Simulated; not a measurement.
# Polarisability and absorbance of two-dimensional CdH2SO (model structure), part 2 of 2

A sheet has no bulk dielectric constant, so the results for CdH2SO (model structure) are given per area. The structure is a model built here, which may or may not match a known phase.

DFT, PBE, plane-wave PAW, default files, scalar-relativistic, independent-particle optical response without local fields.

So far: Starting point; Relaxation.

**3. Ground state and bands**

The self-consistent density comes first; it also tells whether there is a gap, which decides the occupations and the need for a Drude term.

This step: DFT, PBE, plane-wave PAW, default files, scalar-relativistic, ground state.

input.yaml

```yaml
crystal:
  lattice:
    - [3.9248797561, -2.9e-09, 0.0]
    - [-1.9624398755, 3.3990455771, 0.0]
    - [0.0, 0.0, 33.0055479164]
  atoms:
    - { symbol: Cd, position: [0.3333333333, 0.6666666667, 0.2998494674] }
    - { symbol: S, position: [0.0, 0.0, 0.3394626511] }
    - { symbol: O, position: [0.6666666667, 0.3333333333, 0.268765201] }
    - { symbol: H, position: [0.0, 0.0, 0.3803656861] }
    - { symbol: H, position: [0.6666666667, 0.3333333333, 0.2393122827] }
  periodic: [true, true, false]
kpoints:
  mp_grid: { grid: [8, 8, 1] }
  band_path:
    path:
      - [0.0, 0.0, 0.0]
      - [0.5, 0.0, 0.0]
      - [0.33333333, 0.33333333, 0.0]
      - [0.0, 0.0, 0.0]
    npoints: 20
scf:
  occupations: { method: fermi_dirac, width: 0.05 }
  n_extra_bands: 9
hamiltonian:
  xc: pbe
  pseudopotentials: { kind: paw }
output:
  forces: true
  stress: true
  populations: true
  write_bands: true
  write_density: true
  write_potential: true
  elf: true
  volumetric_format: npy
```

The run is started by

```sh
$ dft run input.yaml --threads 4 --pin off --max-ram 8192MiB --backend cpu --events-out ev --progress --plain --runs-dir out
```

Numbers of over 12 decimals in the logs are rounded to 6 here.

Log:

```text
[...]
Crystal: 5 atoms, lattice volume = 440.322 Å³
Basis set: ecut = 420 eV, 8715 PW (Γ), exchange–correlation on 54×54×450 points (8 copies of the dense FFT grid, shifted against one another)
Bands: 26, of which v1, the nominal top of the filled ones, is band 17 counted from 1 (16 counted from 0)
Symmetry: 6 space group operations
[...]
k-points: 10 of 64 (time reversal used)
[...]
SCF iter   1: F=—  HF=-9756.074876 eV  |F-HF|=—  |Δ(HF+E_count)|=         —  Δρ=1.20e-3  dr2=4.20e-2  ethr=1.77e-3  ⟨swp⟩=9.4  Hψ=1678  notcnv=0  defer=7
[...]
SCF iter   9: F=-9756.067614 eV  HF=-9756.067614 eV  |F-HF|=1.85e-9  |Δ(HF+E_count)|=   7.27e-9  Δρ=1.73e-6  dr2=1.01e-8  ethr=2.94e-10  ⟨swp⟩=24.0  Hψ=2419  notcnv=0
SCF 1 converged in 9 iterations: F = -9756.067614 eV  dr2 = 1.01e-8
[...]
NSCF: frozen V_eff on 61 k-points
WARN: The output density's exchange-correlation potential varies sharply where the density is thin. Do not read a vacuum level from v_tot or v_xc, or from such a field of the output density. On a cell that repeats whose density bears no net charge and no dipole along the vacuum's axis use v_es (v_loc + v_h of the components); under efield.dipole_correction with no amplitude use v_es + v_field, which holds any externa [...]
SCF converged after 9 iterations
Free energy (F): -9756.067614 eV
[...]
Internal energy: -9756.067614 eV  (E = F + TS)
E sigma→0 (E₀):  -9756.067614 eV
Entropy (-TS):   -0.000000 eV (-0.000 meV/atom)
Fermi energy:    -3.446981 eV
[...]
--- Forces (eV/Å), atoms counted from 1 ---
  atom   1  Cd    -0.00000000    -0.00000000     0.01173370
  atom   2  S      0.00000000     0.00000000     0.00202400
  atom   3  O     -0.00000000    -0.00000000    -0.01059194
  atom   4  H     -0.00000000    -0.00000000    -0.00738590
  atom   5  H      0.00000000     0.00000000     0.00418401
  max |Σ_I F_I| component: 3.61e-5 eV/Å
--- 2D stress c σ (N/m, compression-positive) ---
        0.041875      -0.000000       0.000000
       -0.000000       0.041875       0.000000
        0.000000       0.000000       0.000000
  P = ½ c Tr σ = 0.0419 N/m
--- Band table (eV; the first three rows and the last of 10) ---
  k-point 0: bands = [... 13 lower, -5.7799, -5.7799, -4.2497, -4.2497, -2.7186, -0.8301, -0.2148, 0.1355, ... 5 higher]
  k-point 1: bands = [... 13 lower, -6.1111, -5.8677, -4.7400, -4.3043, -2.3083, -0.6209, -0.0200, 0.3114, ... 5 higher]
  k-point 2: bands = [... 13 lower, -6.7643, -6.0989, -5.6042, -4.4030, -1.4642, -0.1164, 0.3614, 0.7953, ... 5 higher]
  k-point 9: bands = [... 13 lower, -7.9661, -6.2971, -6.0525, -5.4390, 0.1854, 0.8803, 1.7039, 2.4090, ... 5 higher]
  the weakly bound empty levels are not read free of the cell's end (no_gap_told)
--- Löwdin populations: 5 sites ---
  site symbol       q [e]
     0     Cd     18.6437
     1      S      6.6326
     2      O      6.9609
     3      H      0.8474
     4      H      0.6176
  spilling = 0.008759 (of n_electrons = 34.000000)
```

Elapsed: 8.4 s, on 4 threads of Intel Xeon Platinum 8488C (Sapphire Rapids), shared host; peak memory 0.96 GiB.

Numbers from this step:

| Item | Value |
| --- | --- |
| free energy | -9756.0676 eV |
| Fermi energy | -3.447 eV |
| gap by band count | 1.531 eV |
| electrons | 34 |
| symmetry operations | 6 |
| gap on the path | 1.531 eV |
| least direct gap on the path | 1.531 eV |

There is a gap, 1.53 eV on the path, so no carriers' term is needed. The cell is left with forces up to 0.01 eV/Å after its relaxation.

Electronic bands along the path, in eV, zero at the Fermi level; v1 is the highest filled band, c1 the lowest empty one:

| point | v4 | v3 | v2 | v1 | c1 | c2 | c3 | c4 |
| --- | --- | --- | --- | --- | --- | --- | --- | --- |
| Γ | -2.33 | -2.33 | -0.80 | -0.80 | 0.73 | 2.62 | 3.23 | 3.58 |
| halfway | -3.32 | -2.65 | -2.16 | -0.96 | 1.98 | 3.33 | 3.81 | 4.24 |
| M | -3.79 | -3.17 | -3.01 | -1.04 | 3.06 | 3.95 | 4.83 | 5.33 |
| halfway | -4.24 | -3.02 | -2.75 | -1.56 | 3.39 | 4.18 | 5.06 | 5.56 |
| K | -4.63 | -2.71 | -2.55 | -2.23 | 3.74 | 4.39 | 5.18 | 6.18 |
| halfway | -3.52 | -2.95 | -2.01 | -1.28 | 2.29 | 3.56 | 3.94 | 4.49 |
| Γ | -2.33 | -2.33 | -0.80 | -0.80 | 0.73 | 2.62 | 3.23 | 3.58 |

ELF in the ca plane at fractional y = 0.333, with atoms of O and H within 0.2 Å of it. It is the smooth field of the valence electrons, not physical close to the nuclei.

Values, 6 rows by 16 columns, each cell a mean:
```
0.00 0.00 0.00 0.00 0.00 0.00 0.08 0.35 0.60 0.27 0.19 0.24 0.06 0.01 0.00 0.00
0.00 0.00 0.00 0.00 0.00 0.00 0.27 0.89 0.68 0.55 0.03 0.02 0.01 0.00 0.00 0.00
0.00 0.00 0.00 0.00 0.00 0.00 0.22 0.78 0.73 0.51 0.04 0.04 0.01 0.00 0.00 0.00
0.00 0.00 0.00 0.00 0.00 0.00 0.04 0.19 0.42 0.17 0.27 0.37 0.10 0.02 0.00 0.00
0.00 0.00 0.00 0.00 0.00 0.00 0.00 0.02 0.07 0.12 0.44 0.63 0.27 0.08 0.00 0.00
0.00 0.00 0.00 0.00 0.00 0.00 0.00 0.04 0.10 0.11 0.42 0.59 0.23 0.07 0.00 0.00
```
Atoms in or near the plane, at fractional coordinates: O at (0.27, 0.67), H at (0.24, 0.67).

Valence density in the ca plane at fractional y = 0.333, with atoms of O and H within 0.2 Å of it. It is the smooth field of the valence electrons, not physical close to the nuclei.

Ten steps, logarithmic in the rise over the least value, from '0' (0.0 e/Å³) to '9' (6.3 e/Å³), each cell a mean:
```
00000000000000000012333222222100000000000000
00000000000000000235675311111000000000000000
00000000000000001367998420000000000000000000
00000000000000001467998520000000000000000000
00000000000000000245776311110000000000000000
00000000000000000012443221221100000000000000
00000000000000000001122223332210000000000000
00000000000000000000112333443211000000000000
00000000000000000000112333443211000000000000
00000000000000000001122233333210000000000000
```
Atoms in or near the plane, at fractional coordinates: O at (0.27, 0.67), H at (0.24, 0.67).

**4. Spectrum**

The spectrum is a sum over vertical transitions between filled and empty bands at the fixed density, so many empty bands are needed.

This step: DFT, PBE, plane-wave PAW, default files, scalar-relativistic, independent-particle optical response without local fields.

input.yaml, the sections that differ from step 3:

```yaml
kpoints:
  mp_grid: { grid: [8, 8, 1] }
scf:
  occupations: { method: fixed }
output:
  optics:
    e_range: [0, 15]
    de: 0.05
    sigma: 0.1
    nscf_kmesh: { grid: [12, 12, 1] }
    bands: { spectra_wanted_up_to: 15 }
# crystal, hamiltonian: as in step 3
```

Log:

```text
[...]
Crystal: 5 atoms, lattice volume = 440.322 Å³
Basis set: ecut = 420 eV, 8715 PW (Γ)
Bands: 22, of which v1, the nominal top of the filled ones, is band 17 counted from 1 (16 counted from 0)
Symmetry: 6 space group operations
[...]
k-points: 10 of 64 (time reversal used)
[...]
SCF iter   1: F=—  HF=-9756.076093 eV  |F-HF|=—  |Δ(HF+E_count)|=         —  Δρ=1.20e-3  dr2=4.13e-2  ethr=1.77e-3  ⟨swp⟩=6.4  Hψ=1053  notcnv=0  defer=29
[...]
SCF iter  12: F=-9756.067914 eV  HF=-9756.067914 eV  |F-HF|=4.18e-11  |Δ(HF+E_count)|=  5.82e-11  Δρ=2.23e-8  dr2=6.73e-12  ethr=1.00e-12  ⟨swp⟩=19.2  Hψ=1197  notcnv=0
SCF 1 converged in 12 iterations: F = -9756.067914 eV  dr2 = 6.73e-12
[...]
output.optics: what the bands over the 95 summed would add to eps1, eps2 and the energy-loss function is held between a lower and an upper bound (6 Lanczos steps). eps1, eps2 and their loss function (loss_summed_bands) are given on every row as the summed bands alone make them. Along an axis, on a row where the two bounds hold the loss function to about 1 % of the greater of itself and 0.5 % of |1/eps|, its cell (loss_completed) is given, with the completed eps1 and eps2 that it is formed of (a cell that is left empty reads nan in the table and null in the record). The two bounds hold it so along every axis on all 301 rows up to 15.000 eV. [rest of the remark cut]
SCF converged after 12 iterations
Free energy (F): -9756.067914 eV
[...]
Internal energy: -9756.067914 eV  (E = F + TS)
E sigma→0 (E₀):  -9756.067914 eV
Fermi energy:    -4.249708 eV
[...]
--- Band table (eV; the first three rows and the last of 10) ---
  k-point 0: bands = [... 13 lower, -5.7800, -5.7800, -4.2497, -4.2497, -2.7185, -0.8334 (-0.8337°), -0.2527, 0.0904, ... 1 higher]
  k-point 1: bands = [... 13 lower, -6.1112, -5.8677, -4.7401, -4.3043, -2.3081, -0.6242 (-0.6245°), -0.0548, 0.2646, ... 1 higher]
  k-point 2: bands = [... 13 lower, -6.7644, -6.0990, -5.6043, -4.4031, -1.4640 (-1.4640°), -0.1182 (-0.1183°), 0.3522 (0.3466°?), 0.7304, ... 1 higher]
  k-point 9: bands = [... 13 lower, -7.9662, -6.2971, -6.0526, -5.4391, 0.1854, 0.8804, 1.7045 (1.7046°), 2.4090, ... 1 higher]
  ° read free of the cell's end (the report's vacuum.weakly_bound_levels)
  °? not known for the slab's own: over its row's bound_up_to_ev there, or no deeper under its free states than its continued_xc_part_ev in size
```

Run time: 38 s. Hardware: 4 threads; peak memory 1.6 GiB.

Read-outs, printed or worked out from the files:

* static polarisability along x: 1.518 Å
* onset (0.5 % absorbance, or the direct gap if higher): 2.976 eV
* strongest absorbance peak: 6.041 eV
* peak absorbance: 10.84 %
* least direct gap on the mesh: 1.531 eV
* bands summed: 95
* spectra valid up to: 19.85 eV
* program's estimate of the k-sum error in Im epsilon: 0.11 %
* electrons in the f-sum: 13.55

The absorbance of the free sheet, E ∥ x or y has structure finer than the step of the table below, so its rows give means over 0.5 eV, whole bins alone (the curve runs from 0 to 15 eV). Peaks (eV: height): 6.05: 10.8, 7.90: 7.79, 8.45: 9.64, 11.05: 6.87, 12.05: 6.64, 13.55: 6.22.

The absorbance of the free sheet, E ∥ x or y by photon energy; means over each step:

| photon energy (eV) | absorbance of the free sheet, E ∥ x or y (%) |
| --- | --- |
| 1.0 | 0 |
| 1.5 | 0.140 |
| 2.0 | 0.259 |
| 2.5 | 0.252 |
| 3.0 | 0.929 |
| 3.5 | 2.11 |
| 4.0 | 2.01 |
| 4.5 | 2.72 |
| 5.0 | 5.99 |
| 5.5 | 6.08 |
| 6.0 | 9.10 |
| 6.5 | 7.39 |
| 7.0 | 6.49 |
| 7.5 | 5.78 |
| 8.0 | 6.71 |
| 8.5 | 8.88 |
| 9.0 | 7.71 |
| 9.5 | 6.54 |
| 10.0 | 4.67 |
| 10.5 | 5.50 |
| 11.0 | 6.33 |
| 11.5 | 5.22 |
| 12.0 | 5.75 |
| 12.5 | 4.86 |
| 13.0 | 4.73 |
| 13.5 | 5.49 |
| 14.0 | 3.75 |
| 14.5 | 4.43 |

The Im polarisability per area, E ∥ x or y has structure finer than the step of the table below, so its rows give means over 0.25 eV, whole bins alone (the curve runs from 0 to 15 eV). Peaks (eV: height): 4.950: 2.21, 6.050: 3.16, 7.900: 1.68, 8.450: 1.99.

Table of Im polarisability per area, E ∥ x or y by photon energy; means over each step:

photon energy (eV), Im polarisability per area, E ∥ x or y (Å) and a bar:
```
     1.00       0.00 
     1.25       0.00 
     1.50       0.13 #
     1.75       0.26 ###
     2.00       0.20 ##
     2.25       0.17 ##
     2.50       0.16 ##
     2.75       0.15 ##
     3.00       0.41 ####
     3.25       0.95 ##########
     3.50       1.00 ##########
     3.75       0.86 #########
     4.00       0.81 ########
     4.25       0.74 ########
     4.50       0.81 ########
     4.75       1.78 ##################
     5.00       2.11 ######################
     5.25       1.77 ##################
     5.50       1.81 ###################
     5.75       2.23 #######################
     6.00       2.91 ##############################
     6.25       2.12 ######################
     6.50       2.01 #####################
     6.75       1.78 ##################
     7.00       1.53 ################
     7.25       1.39 ##############
     7.50       1.27 #############
     7.75       1.38 ##############
     8.00       1.42 ###############
     8.25       1.53 ################
     8.50       1.89 ###################
     8.75       1.66 #################
     9.00       1.48 ###############
     9.25       1.30 #############
     9.50       1.18 ############
     9.75       0.87 #########
    10.00       0.73 ########
    10.25       0.87 #########
    10.50       0.90 #########
    10.75       0.83 #########
    11.00       1.03 ###########
    11.25       0.83 #########
    11.50       0.70 #######
    11.75       0.84 #########
    12.00       0.85 #########
    12.25       0.67 #######
    12.50       0.65 #######
    12.75       0.62 ######
    13.00       0.56 ######
    13.25       0.68 #######
    13.50       0.71 #######
    13.75       0.54 ######
    14.00       0.43 ####
    14.25       0.44 ####
    14.50       0.52 #####
    14.75       0.52 #####
```

Table of Re polarisability per area, E ∥ x or y by photon energy:

| photon energy (eV) | Re polarisability per area, E ∥ x or y (Å) |
| --- | --- |
| 0.0 | 1.52 |
| 0.5 | 1.53 |
| 1.0 | 1.60 |
| 1.5 | 1.85 |
| 2.0 | 1.64 |
| 2.5 | 1.79 |
| 3.0 | 2.43 |
| 3.5 | 1.82 |
| 4.0 | 1.80 |
| 4.5 | 2.36 |
| 5.0 | 1.63 |
| 5.5 | 1.59 |
| 6.0 | 1.07 |
| 6.5 | 0.254 |
| 7.0 | 2.6e-4 |
| 7.5 | 0.208 |
| 8.0 | 0.0412 |
| 8.5 | -0.0295 |
| 9.0 | -0.445 |
| 9.5 | -0.505 |
| 10.0 | -0.228 |
| 10.5 | -0.255 |
| 11.0 | -0.219 |
| 11.5 | -0.216 |
| 12.0 | -0.244 |
| 12.5 | -0.308 |
| 13.0 | -0.227 |
| 13.5 | -0.264 |
| 14.0 | -0.321 |
| 14.5 | -0.216 |
| 15.0 | -0.254 |

**5. Static response with local fields**

Perturbation theory gives the static response with local fields and the functional's kernel, and it needs no empty bands.

This step: DFT, PBE, plane-wave PAW, default files, scalar-relativistic, static field response by perturbation theory with local fields.

input.yaml: that of step 4 with these lines changed.

```diff
@@ -19,8 +19,2 @@
   pseudopotentials: { kind: paw }
-output:
-  optics:
-    e_range: [0, 15]
-    de: 0.05
-    sigma: 0.1
-    nscf_kmesh: { grid: [12, 12, 1] }
-    bands: { spectra_wanted_up_to: 15 }
+dielectric: {}
```

Log:

```text
[...]
Crystal: 5 atoms, lattice volume = 440.322 Å³
Basis set: ecut = 420 eV, 8715 PW (Γ), exchange–correlation on 54×54×450 points (8 copies of the dense FFT grid, shifted against one another)
Bands: 22, of which v1, the nominal top of the filled ones, is band 17 counted from 1 (16 counted from 0)
Symmetry: 6 space group operations
k-points: 21 of 64 (irreducible under 2 space group operations, time reversal used)
[...]
SCF iter   1: F=—  HF=-9756.075610 eV  |F-HF|=—  |Δ(HF+E_count)|=         —  Δρ=1.20e-3  dr2=4.14e-2  ethr=1.77e-3  ⟨swp⟩=6.5  Hψ=2219  notcnv=0  defer=60
[...]
SCF iter  10: F=-9756.067614 eV  HF=-9756.067614 eV  |F-HF|=3.86e-10  |Δ(HF+E_count)|=   3.79e-9  Δρ=1.40e-7  dr2=7.71e-11  ethr=1.00e-12  ⟨swp⟩=18.0  Hψ=3119  notcnv=0
SCF 1 converged in 10 iterations: F = -9756.067614 eV  dr2 = 7.71e-11
[...]
DFPT response loops at Γ: preconditioner auto → none (the input reference at scf.mixing.eps_inf says where Resta's filter doesn't serve); β = 0.50; Broyden in place of MSR1
── the response to a field inside a basis, on 8×8×1 k-points: an SCF that follows is theirs, and a resumed run solves both again ──
Bands: 18, of which v1, the nominal top of the filled ones, is band 17 counted from 1 (16 counted from 0)
k-points: 20 of 64 (irreducible under 2 space group operations, time reversal used)
[...]
Eigensolver: Dense (20 Hₖ)
SCF iter   1: F=—  HF=-9756.062988 eV  |F-HF|=—  |Δ(HF+E_count)|=         —  Δρ=1.27e-4  dr2=1.51e-5  ethr=1.00e-1
[...]
SCF iter   4: F=-9756.062997 eV  HF=-9756.062997 eV  |F-HF|=2.59e-8  |Δ(HF+E_count)|=   6.60e-8  Δρ=3.28e-6  dr2=4.91e-8  ethr=6.63e-9
SCF 1 converged in 4 iterations: F = -9756.062997 eV  dr2 = 4.91e-8
[...]
SCF converged after 10 iterations
Free energy (F): -9756.067614 eV
[...]
Internal energy: -9756.067614 eV  (E = F + TS)
E sigma→0 (E₀):  -9756.067614 eV
Fermi energy:    -4.249748 eV
[...]
--- Band table (eV; the first three rows and the last of 21) ---
  k-point 0: bands = [... 13 lower, -5.7800, -5.7800, -4.2497, -4.2497, -2.7187, -0.8308 (-0.8311°), -0.2162, 0.1352, ... 1 higher]
  k-point 1: bands = [... 13 lower, -6.1112, -5.8678, -4.7401, -4.3044, -2.3083, -0.6216 (-0.6219°), -0.0214, 0.3111, ... 1 higher]
  k-point 2: bands = [... 13 lower, -6.7644, -6.0990, -5.6043, -4.4031, -1.4643 (-1.4643°), -0.1170 (-0.1171°), 0.3606 (0.3561°), 0.7947, ... 1 higher]
  k-point 20: bands = [... 13 lower, -7.7177, -6.5308, -5.7638, -5.2664, -0.1458, 0.7424 (0.7425°), 1.0769 (1.0769°), 2.2780, ... 1 higher]
  ° read free of the cell's end (the report's vacuum.weakly_bound_levels)
--- Dielectric response (ions clamped): 3 representative field directions + reference, inside a basis on a mesh of 64 k-points (Σ response iterations 18) ---
  ε∞ (high-frequency dielectric tensor):
        1.552774     0.000000     0.000000
        0.000000     1.552774     0.000000
        0.000000     0.000000     1.122136
  α∞ (the layer's polarisability for a field applied outside it; Å, Gaussian; ε∞ is over the cell's 33.006 Å):
        1.451860     0.000000     0.000000
        0.000000     1.451860     0.000000
        0.000000     0.000000     0.320789
  Born effective charges Z* (e; rows j = field, columns β = displacement):
    site 0:
         2.62219    0.00000    0.00000
         0.00000    2.62219    0.00000
         0.00000    0.00000    0.50687
    site 1:
        -1.08010   -0.00000   -0.00000
        -0.00000   -1.08010   -0.00000
        -0.00000   -0.00000   -0.20221
    site 2:
        -1.58911   -0.00000   -0.00000
        -0.00000   -1.58911   -0.00000
        -0.00000   -0.00000   -0.33262
    site 3:
        -0.14482   -0.00000   -0.00000
        -0.00000   -0.14482    0.00000
        -0.00000    0.00000    0.00972
    site 4:
         0.19184   -0.00000   -0.00000
         0.00000    0.19184    0.00000
        -0.00000    0.00000    0.01824
  Z* charge neutrality: 4.469e-3 e pre-enforcement
  solved inside a basis spanned on kpoints, on 8×8×1 k-points, its susceptibility summed on 12×12×1: ε∞ is read to err by 2.9e-3, Z* by 2.2e-2 e (field_mesh: kpoints solves on kpoints); Z* is corrected for what the basis lacks
```

Wall time 38 s (4 threads); peak memory 1.6 GiB.

Numbers from this step:

```
static polarisability along x : 1.452 Å
```

Polarisability per area with local fields (Å):

```
1.45 0.00 0.00
0.00 1.45 0.00
0.00 0.00 0.32
```

Diagonal elements. Born, by row:

| atom | Z*xx (e) | Z*yy (e) | Z*zz (e) |
| --- | --- | --- | --- |
| Cd1 | 2.622 | 2.622 | 0.507 |
| S2 | -1.08 | -1.08 | -0.202 |
| O3 | -1.589 | -1.589 | -0.333 |
| H4 | -0.145 | -0.145 | 0.01 |
| H5 | 0.192 | 0.192 | 0.018 |

The principal values of the polarisability per area with local fields are 0.32, 1.45 and 1.45 Å.

**6. Results**

| Item | Value |
| --- | --- |
| gap on the path | 1.53 eV |
| least direct gap on the path | 1.53 eV |
| static polarisability along x | 1.52 Å |
| onset (0.5 % absorbance, or the direct gap if higher) | 2.98 eV |
| strongest absorbance peak | 6.04 eV |
| peak absorbance | 10.8 % |
| static polarisability along x (static response with local fields) | 1.45 Å |

**Reading.** At this level (PBE, independent particles) the CdH2SO sheet has a static in-plane polarisability of 1.52 Å (1.45 Å with local fields) and absorbs 0.2 % of green light at normal incidence. The gap on the path is direct, 1.53 eV. The absorbance passes 0.5 % only at 2.98 eV, 1.44 eV above the least direct gap: the lowest transitions are weak or forbidden for this polarisation, or few states take part. In the base run the highest peak of the absorbance is 10.8 % of normally incident light, at 6.04 eV (E ∥ x, up to 15 eV). With local fields and the functional's kernel the static response is 1.45 against 1.52 for independent particles (-4 %). In the base spectrum excitons and phonon-assisted transitions are missing, and so are local fields; PBE gaps are as a rule too small, which pulls the onset down and the polarisability up. In the base run ε includes the program's bounded estimate of what the bands above those summed add. In the base run the cell is 33.0 Å high, and the in-plane polarisability is (ε − 1) times that height over 4π; a run in another cell uses its own height.

[Logs are printed without paths, hosts, clocks, repeated set-up lines and the standing remarks that a program may print on its own settings, such as how far it seeks lower states.]

[Hosts, paths, dates, database ids (printed as entryN), source tags and the programs' standing remarks are cut or masked in the printed files.]
